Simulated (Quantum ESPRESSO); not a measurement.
# The valence band of TlClO3 as photoemission sees it, part 7 of 19

Wanted: projected DOS of TlClO3, weighted into photoemission and X-ray emission spectra, at several levels of theory.

Quantum ESPRESSO 7.5; DFT, PBEsol, plane waves, ultrasoft GBRV pseudopotentials, scalar-relativistic (the session's first sound run).

So far. Step 5 (The base run: bands): The path shows an indirect gap of 4.20 eV (valence top between Γ and T, conduction bottom at L). The least direct gap is 4.31 eV. Step 6 (With spin–orbit coupling: self-consistent run): The run ends at a pressure of -2.54 GPa, with forces up to 0.35 eV/Å.

## Step 7: With spin–orbit coupling: levels for the DOS

Level of this step: DFT, PBEsol, plane waves, norm-conserving PseudoDojo pseudopotentials, with spin-orbit coupling (Quantum ESPRESSO).

The levels for the density of states are solved on the fixed potential, without another SCF cycle.

The input, nscf.in:

```
&control
  calculation = 'nscf'
  prefix = 'pes'
  outdir = './tmp'
  pseudo_dir = './pp'
  verbosity = 'high'
/
&system
  ibrav = 0
  nat = 5
  ntyp = 3
  ecutwfc = 84.0
  ecutrho = 336.0
  occupations = 'smearing'
  nbnd = 66
  smearing = 'fd'
  degauss = 0.00147
  noncolin = .true.
  lspinorb = .true.
/
&electrons
  conv_thr = 3e-08
  mixing_beta = 0.5
  electron_maxstep = 120
  diago_full_acc = .true.
/
ATOMIC_SPECIES
Tl 204.3800 Tl.upf
Cl 35.4500 Cl.upf
O 15.9990 O.upf
CELL_PARAMETERS angstrom
 3.058187764 1.765645529 2.908599315
 -3.058187764 1.765645529 2.908599315
 0.000000000 -3.531291058 2.908599315
ATOMIC_POSITIONS crystal
Tl 0.999344000 0.999344000 0.999344000
Cl 0.511158000 0.511158000 0.511158000
O 0.444228000 0.841042000 0.444228000
O 0.444228000 0.444228000 0.841042000
O 0.841042000 0.444228000 0.444228000
K_POINTS automatic
8 8 8 0 0 0
```

On the command line:

```bash
$ OMP_NUM_THREADS=1 mpirun -n 4 pw.x -nk 4 -in nscf.in > nscf.out
```

The log of the run:

```text
[banner, memory and clock lines left out]
Program PWSCF v.7.5 starts

          URL

     Atomic positions and unit cell read from directory:
     ./tmp/pes.save/

     Message from routine setup:
     using ibrav=0 with symmetry is DISCOURAGED, use correct ibrav instead

     G-vector sticks info

     bravais-lattice index     =            0
     lattice parameter (alat)  =       8.6454  a.u.
     unit-cell volume          =     635.9155 (a.u.)^3
     number of atoms/cell      =            5
     number of atomic types    =            3
     number of electrons       =        38.00
     number of Kohn-Sham states=           66
     kinetic-energy cutoff     =      84.0000  Ry
     charge density cutoff     =     336.0000  Ry
     Exchange-correlation= PBESOL
                           (   1   4  10   8   0   0   0)
     Non magnetic calculation with spin-orbit

     celldm(1)=   8.645361  celldm(2)=   0.000000  celldm(3)=   0.000000
     celldm(4)=   0.000000  celldm(5)=   0.000000  celldm(6)=   0.000000

     crystal axes: (cart. coord. in units of alat)
               a(1) = (   0.668467   0.385940   0.635769 )
               a(2) = (  -0.668467   0.385940   0.635769 )
               a(3) = (   0.000000  -0.771879   0.635769 )

     reciprocal axes: (cart. coord. in units 2 pi/alat)
               b(1) = (  0.747980  0.431847  0.524299 )
               b(2) = ( -0.747980  0.431847  0.524299 )
               b(3) = (  0.000000 -0.863693  0.524299 )

     PseudoPot. # 1 for Tl read from file:
     ./pp/Tl.upf
     Pseudo is Norm-conserving + core correction, Zval = 13.0
     Generated using ONCVPSP code by D. R. Hamann
     Using radial grid of 2130 points, 10 beta functions with:
                l(1) =   0
                l(2) =   0
                l(3) =   1
                l(4) =   1
                l(5) =   1
                l(6) =   1
                l(7) =   2
                l(8) =   2
                l(9) =   2
               l(10) =   2

     PseudoPot. # 2 for Cl read from file:
     ./pp/Cl.upf
     Pseudo is Norm-conserving + core correction, Zval =  7.0
     Generated using ONCVPSP code by D. R. Hamann
     Using radial grid of 1028 points, 10 beta functions with:
                l(1) =   0
                l(2) =   0
                l(3) =   1
                l(4) =   1
                l(5) =   1
                l(6) =   1
[...]
PseudoPot. # 3 for O  read from file:
     ./pp/O.upf
     Pseudo is Norm-conserving + core correction, Zval =  6.0
     Generated using ONCVPSP code by D. R. Hamann
     Using radial grid of  936 points,  8 beta functions with:
                l(1) =   0
                l(2) =   0
                l(3) =   1
                l(4) =   1
                l(5) =   1
                l(6) =   1
                l(7) =   2
                l(8) =   2

     atomic species   valence    mass     pseudopotential
     Tl               13.00   204.38000     Tl( 1.00)
     Cl                7.00    35.45000     Cl( 1.00)
     O                 6.00    15.99900     O ( 1.00)

      6 Sym. Ops. (no inversion) found

                                    s                        frac. trans.

      isym =  1     identity

 cryst.   s( 1) = (     1          0          0      )
                  (     0          1          0      )
                  (     0          0          1      )

 cart.    s( 1) = (  1.0000000  0.0000000  0.0000000 )
                  (  0.0000000  1.0000000 -0.0000000 )
                  (  0.0000000 -0.0000000  1.0000000 )

      isym =  2     120 deg rotation - cryst. axis [0,0,1]

 cryst.   s( 2) = (     0          1          0      )
                  (     0          0          1      )
                  (     1          0          0      )

 cart.    s( 2) = ( -0.5000000 -0.8660254  0.0000000 )
                  (  0.8660254 -0.5000000  0.0000000 )
                  (  0.0000000  0.0000000  1.0000000 )

      isym =  3     120 deg rotation - cryst. axis [0,0,-1]

 cryst.   s( 3) = (     0          0          1      )
                  (     1          0          0      )
                  (     0          1          0      )

 cart.    s( 3) = ( -0.5000000  0.8660254 -0.0000000 )
                  ( -0.8660254 -0.5000000  0.0000000 )
                  ( -0.0000000 -0.0000000  1.0000000 )

      isym =  4     inv. 180 deg rotation - cart. axis [1,0,0]

 cryst.   s( 4) = (     0          1          0      )
                  (     1          0          0      )
                  (     0          0          1      )

 cart.    s( 4) = ( -1.0000000  0.0000000  0.0000000 )
                  ( -0.0000000  1.0000000 -0.0000000 )
                  ( -0.0000000 -0.0000000  1.0000000 )

      isym =  5     inv. 180 deg rotation - cryst. axis [0,1,0]

 cryst.   s( 5) = (     1          0          0      )
                  (     0          0          1      )
                  (     0          1          0      )

 cart.    s( 5) = (  0.5000000  0.8660254 -0.0000000 )
                  (  0.8660254 -0.5000000  0.0000000 )
                  (  0.0000000 -0.0000000  1.0000000 )

      isym =  6     inv. 180 deg rotation - cryst. axis [1,1,0]

 cryst.   s( 6) = (     0          0          1      )
                  (     0          1          0      )
                  (     1          0          0      )

 cart.    s( 6) = (  0.5000000 -0.8660254  0.0000000 )
                  ( -0.8660254 -0.5000000  0.0000000 )
                  ( -0.0000000  0.0000000  1.0000000 )

   Cartesian axes

     site n.     atom                  positions (alat units)
         1        Tl     tau(   1) = (   0.0000000  -0.0000000   1.9060570  )
         2        Cl     tau(   2) = (   0.0000000   0.0000000   0.9749359  )
         3        O      tau(   3) = (  -0.2652570   0.1531462   1.0995619  )
         4        O      tau(   4) = (   0.0000000  -0.3062924   1.0995619  )
         5        O      tau(   5) = (   0.2652570   0.1531462   1.0995619  )

   Crystallographic axes

     site n.     atom                  positions (cryst. coord.)
         1        Tl     tau(   1) = (  0.9993440  0.9993440  0.9993440  )
         2        Cl     tau(   2) = (  0.5111580  0.5111580  0.5111580  )
         3        O      tau(   3) = (  0.4442280  0.8410420  0.4442280  )
         4        O      tau(   4) = (  0.4442280  0.4442280  0.8410420  )
         5        O      tau(   5) = (  0.8410420  0.4442280  0.4442280  )

     number of k points=    65  Fermi-Dirac smearing, width (Ry)=  0.0015
                       cart. coord. in units 2pi/alat
        k(    1) = (   0.0000000   0.0000000   0.0000000), wk =   0.0019531
[...]
18.7626  18.8024

     occupation numbers
[...]
0.0000   0.0000

          k = 0.0000-0.2159 0.1311 (  8274 PWs)   bands (ev):

[...]
18.6913  18.7268

     occupation numbers
[...]
0.0000   0.0000

          k = 0.0000-0.3239 0.1966 (  8280 PWs)   bands (ev):

[...]
18.7877  18.8193

     occupation numbers
[...]
0.0000   0.0000

          k = 0.0000 0.4318-0.2621 (  8272 PWs)   bands (ev):

[...]
18.8321  18.8321

     occupation numbers
[...]
0.0000   0.0000

          k =-0.0935-0.0540 0.1311 (  8268 PWs)   bands (ev):

[...]
18.5636  18.5746

     occupation numbers
[...]
0.0000   0.0000

          k =-0.0935-0.1619 0.1966 (  8268 PWs)   bands (ev):

[...]
18.4857  18.5545

     occupation numbers
[...]
0.0000   0.0000

          k =-0.0935-0.2699 0.2621 (  8285 PWs)   bands (ev):

[...]
18.5175  18.5621

     occupation numbers
[...]
0.0000   0.0000

          k =-0.0935 0.4858-0.1966 (  8282 PWs)   bands (ev):

[...]
occupation numbers
[...]
k =-0.0935 0.3779-0.1311 (  8278 PWs)   bands (ev):

[...]
occupation numbers
[...]
k =-0.0935 0.2699-0.0655 (  8281 PWs)   bands (ev):

[...]
occupation numbers
[...]
k =-0.0935 0.1619-0.0000 (  8269 PWs)   bands (ev):

[...]
occupation numbers
[...]
k =-0.1870-0.1080 0.2621 (  8260 PWs)   bands (ev):

[...]
occupation numbers
[...]
k =-0.1870-0.2159 0.3277 (  8271 PWs)   bands (ev):

[...]
occupation numbers
[...]
k =-0.1870 0.5398-0.1311 (  8272 PWs)   bands (ev):

[...]
occupation numbers
[...]
k =-0.1870 0.4318-0.0655 (  8266 PWs)   bands (ev):

[...]
occupation numbers
[...]
k =-0.1870 0.3239-0.0000 (  8283 PWs)   bands (ev):

[...]
k =-0.2805-0.1619 0.3932 (  8264 PWs)   bands (ev):

[...]
k =-0.2805 0.5938-0.0655 (  8269 PWs)   bands (ev):

[...]
k =-0.2805 0.4858-0.0000 (  8247 PWs)   bands (ev):

[...]
k = 0.3740 0.2159-0.5243 (  8266 PWs)   bands (ev):

[...]
k = 0.0000 0.0000 0.1966 (  8245 PWs)   bands (ev):

[...]
k = 0.0000-0.1080 0.2621 (  8262 PWs)   bands (ev):

[...]
k = 0.0000-0.2159 0.3277 (  8267 PWs)   bands (ev):

[...]
k = 0.0000 0.5398-0.1311 (  8274 PWs)   bands (ev):

[...]
k = 0.0000 0.4318-0.0655 (  8269 PWs)   bands (ev):

[...]
k = 0.0000 0.3239-0.0000 (  8280 PWs)   bands (ev):

[...]
k = 0.0000 0.2159 0.0655 (  8285 PWs)   bands (ev):

[...]
k =-0.0935-0.0540 0.3277 (  8254 PWs)   bands (ev):

[...]
k =-0.0935-0.1619 0.3932 (  8273 PWs)   bands (ev):

[...]
k =-0.0935 0.5938-0.0655 (  8262 PWs)   bands (ev):

[...]
k =-0.0935 0.4858-0.0000 (  8260 PWs)   bands (ev):

[...]
k =-0.0935 0.3779 0.0655 (  8280 PWs)   bands (ev):

[...]
k =-0.0935 0.2699 0.1311 (  8272 PWs)   bands (ev):

[...]
k =-0.1870-0.1080 0.4588 (  8262 PWs)   bands (ev):

[...]
k =-0.1870 0.6478-0.0000 (  8262 PWs)   bands (ev):

[...]
k =-0.1870 0.5398 0.0655 (  8245 PWs)   bands (ev):

[...]
k =-0.1870 0.4318 0.1311 (  8266 PWs)   bands (ev):

[...]
k =-0.1870 0.3239 0.1966 (  8280 PWs)   bands (ev):

[...]
k = 0.4675 0.2699-0.4588 (  8255 PWs)   bands (ev):

[...]
k = 0.4675 0.1619-0.3932 (  8249 PWs)   bands (ev):

[...]
k = 0.4675 0.0540-0.3277 (  8274 PWs)   bands (ev):

[...]
k = 0.4675-0.0540-0.2621 (  8280 PWs)   bands (ev):

[...]
k = 0.3740 0.2159-0.3277 (  8264 PWs)   bands (ev):

[...]
k = 0.3740 0.1080-0.2621 (  8278 PWs)   bands (ev):

[...]
k = 0.2805 0.1619-0.1966 (  8274 PWs)   bands (ev):

[...]
k = 0.0000 0.0000 0.3932 (  8254 PWs)   bands (ev):

[...]
k = 0.0000-0.1080 0.4588 (  8253 PWs)   bands (ev):

[...]
k = 0.0000 0.6478-0.0000 (  8258 PWs)   bands (ev):

[...]
k = 0.0000 0.5398 0.0655 (  8270 PWs)   bands (ev):

[...]
k = 0.0000 0.4318 0.1311 (  8285 PWs)   bands (ev):

[...]
k =-0.0935-0.0540 0.5243 (  8256 PWs)   bands (ev):

[...]
k =-0.0935 0.7018 0.0655 (  8251 PWs)   bands (ev):

[...]
k =-0.0935 0.5938 0.1311 (  8240 PWs)   bands (ev):

[...]
k =-0.0935 0.4858 0.1966 (  8264 PWs)   bands (ev):

[...]
k = 0.5610 0.3239-0.3932 (  8238 PWs)   bands (ev):

[...]
k = 0.5610 0.2159-0.3277 (  8252 PWs)   bands (ev):

[...]
k = 0.5610 0.1080-0.2621 (  8278 PWs)   bands (ev):

[...]
occupation numbers
[...]
k = 0.4675 0.2699-0.2621 (  8255 PWs)   bands (ev):

[...]
occupation numbers
[...]
k = 0.0000 0.0000 0.5898 (  8263 PWs)   bands (ev):

[...]
occupation numbers
[...]
k = 0.0000 0.7557 0.1311 (  8268 PWs)   bands (ev):

[...]
occupation numbers
[...]
k = 0.0000 0.6478 0.1966 (  8242 PWs)   bands (ev):

[...]
18.9537  19.0398

     occupation numbers
[...]
0.0000   0.0000

          k = 0.6545 0.3779-0.3277 (  8258 PWs)   bands (ev):

[...]
19.5892  19.8681

     occupation numbers
[...]
0.0000   0.0000

          k = 0.6545 0.2699-0.2621 (  8240 PWs)   bands (ev):

[...]
19.0534  19.3283

     occupation numbers
[...]
0.0000   0.0000

          k = 0.0000 0.0000-0.7864 (  8260 PWs)   bands (ev):

[...]
20.0546  20.0546

     occupation numbers
     1.0000   1.0000   1.0000   1.0000   1.0000   1.0000   1.0000   1.0000
     1.0000   1.0000   1.0000   1.0000   1.0000   1.0000   1.0000   1.0000
     1.0000   1.0000   1.0000   1.0000   1.0000   1.0000   1.0000   1.0000
     1.0000   1.0000   1.0000   1.0000   1.0000   1.0000   1.0000   1.0000
     1.0000   1.0000   1.0000   1.0000   1.0000   1.0000   0.0000   0.0000
     0.0000   0.0000   0.0000   0.0000   0.0000   0.0000   0.0000   0.0000
     0.0000   0.0000   0.0000   0.0000   0.0000   0.0000   0.0000   0.0000
     0.0000   0.0000   0.0000   0.0000   0.0000   0.0000   0.0000   0.0000
     0.0000   0.0000

     the Fermi energy is     4.7482 ev
     (compare with:     4.7480 eV, computed in scf)

     XML data file, pseudopotentials, collected wavefunctions

                                        0.00s GPU  (    1071 calls)
```

The job ended after 6.1 min (4 MPI ranks of Arm Neoverse V2, shared host).

(Continued in part 8 of 19.)

[Logs are printed without paths, hosts, clocks, repeated set-up lines and the standing remarks that a program may print on its own settings, such as how far it seeks lower states.]

[Hosts, paths, dates, database ids (printed as entryN), source tags and the programs' standing remarks are cut or masked in the printed files.]

[Maps of the electrostatic potential energy from the unnamed code leave out the sawtooth potential of an applied field or a dipole correction, so their vacuum need not be flat; work functions include it.]

[Peak lists hold at most the 14 tallest peaks of each spectrum; further lines can be left out.]
